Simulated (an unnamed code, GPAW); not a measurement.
# From spin parameters to the magnetic ion

A crystal has the composition MCl3, where M is a 3d element. A calculation (PBEsol+U, spin-orbit coupling in second variation, the unnamed code) gives:

- S: 3/2
- g, averaged over the cell's ions: ⊥ 1.9868, ∥ 1.9872
- D, with anisotropic exchange: -0.121 cm⁻¹ (-3.61 GHz)
- moment in its sphere: 2.82 μB

Q: Name the magnetic ion and its oxidation state.

The crystal is CrCl3, space group R-3. The spin sits on Cr, with 6 Cl at 2.35 Å round it. With the usual charges of the other elements M must be +3. High-spin ions of that charge with S = 3/2 are d3 and d7, Cr and Ni; the sign of the g shift picks Cr³⁺ d³. Low-spin ions are left aside. The shift is negative: in a shell less than half full the orbital moment opposes the spin.

Run time: 78 s on 4 threads of Arm Neoverse N1, shared host (unnamed code, SCF and magnetic anisotropy, PBEsol+U, spin-polarised, CrCl3, 8 atoms, k-mesh 4×4×4, cutoff 420 eV).

[Hosts, paths, dates, database ids (printed as entryN), source tags and the programs' standing remarks are cut or masked in the printed files.]
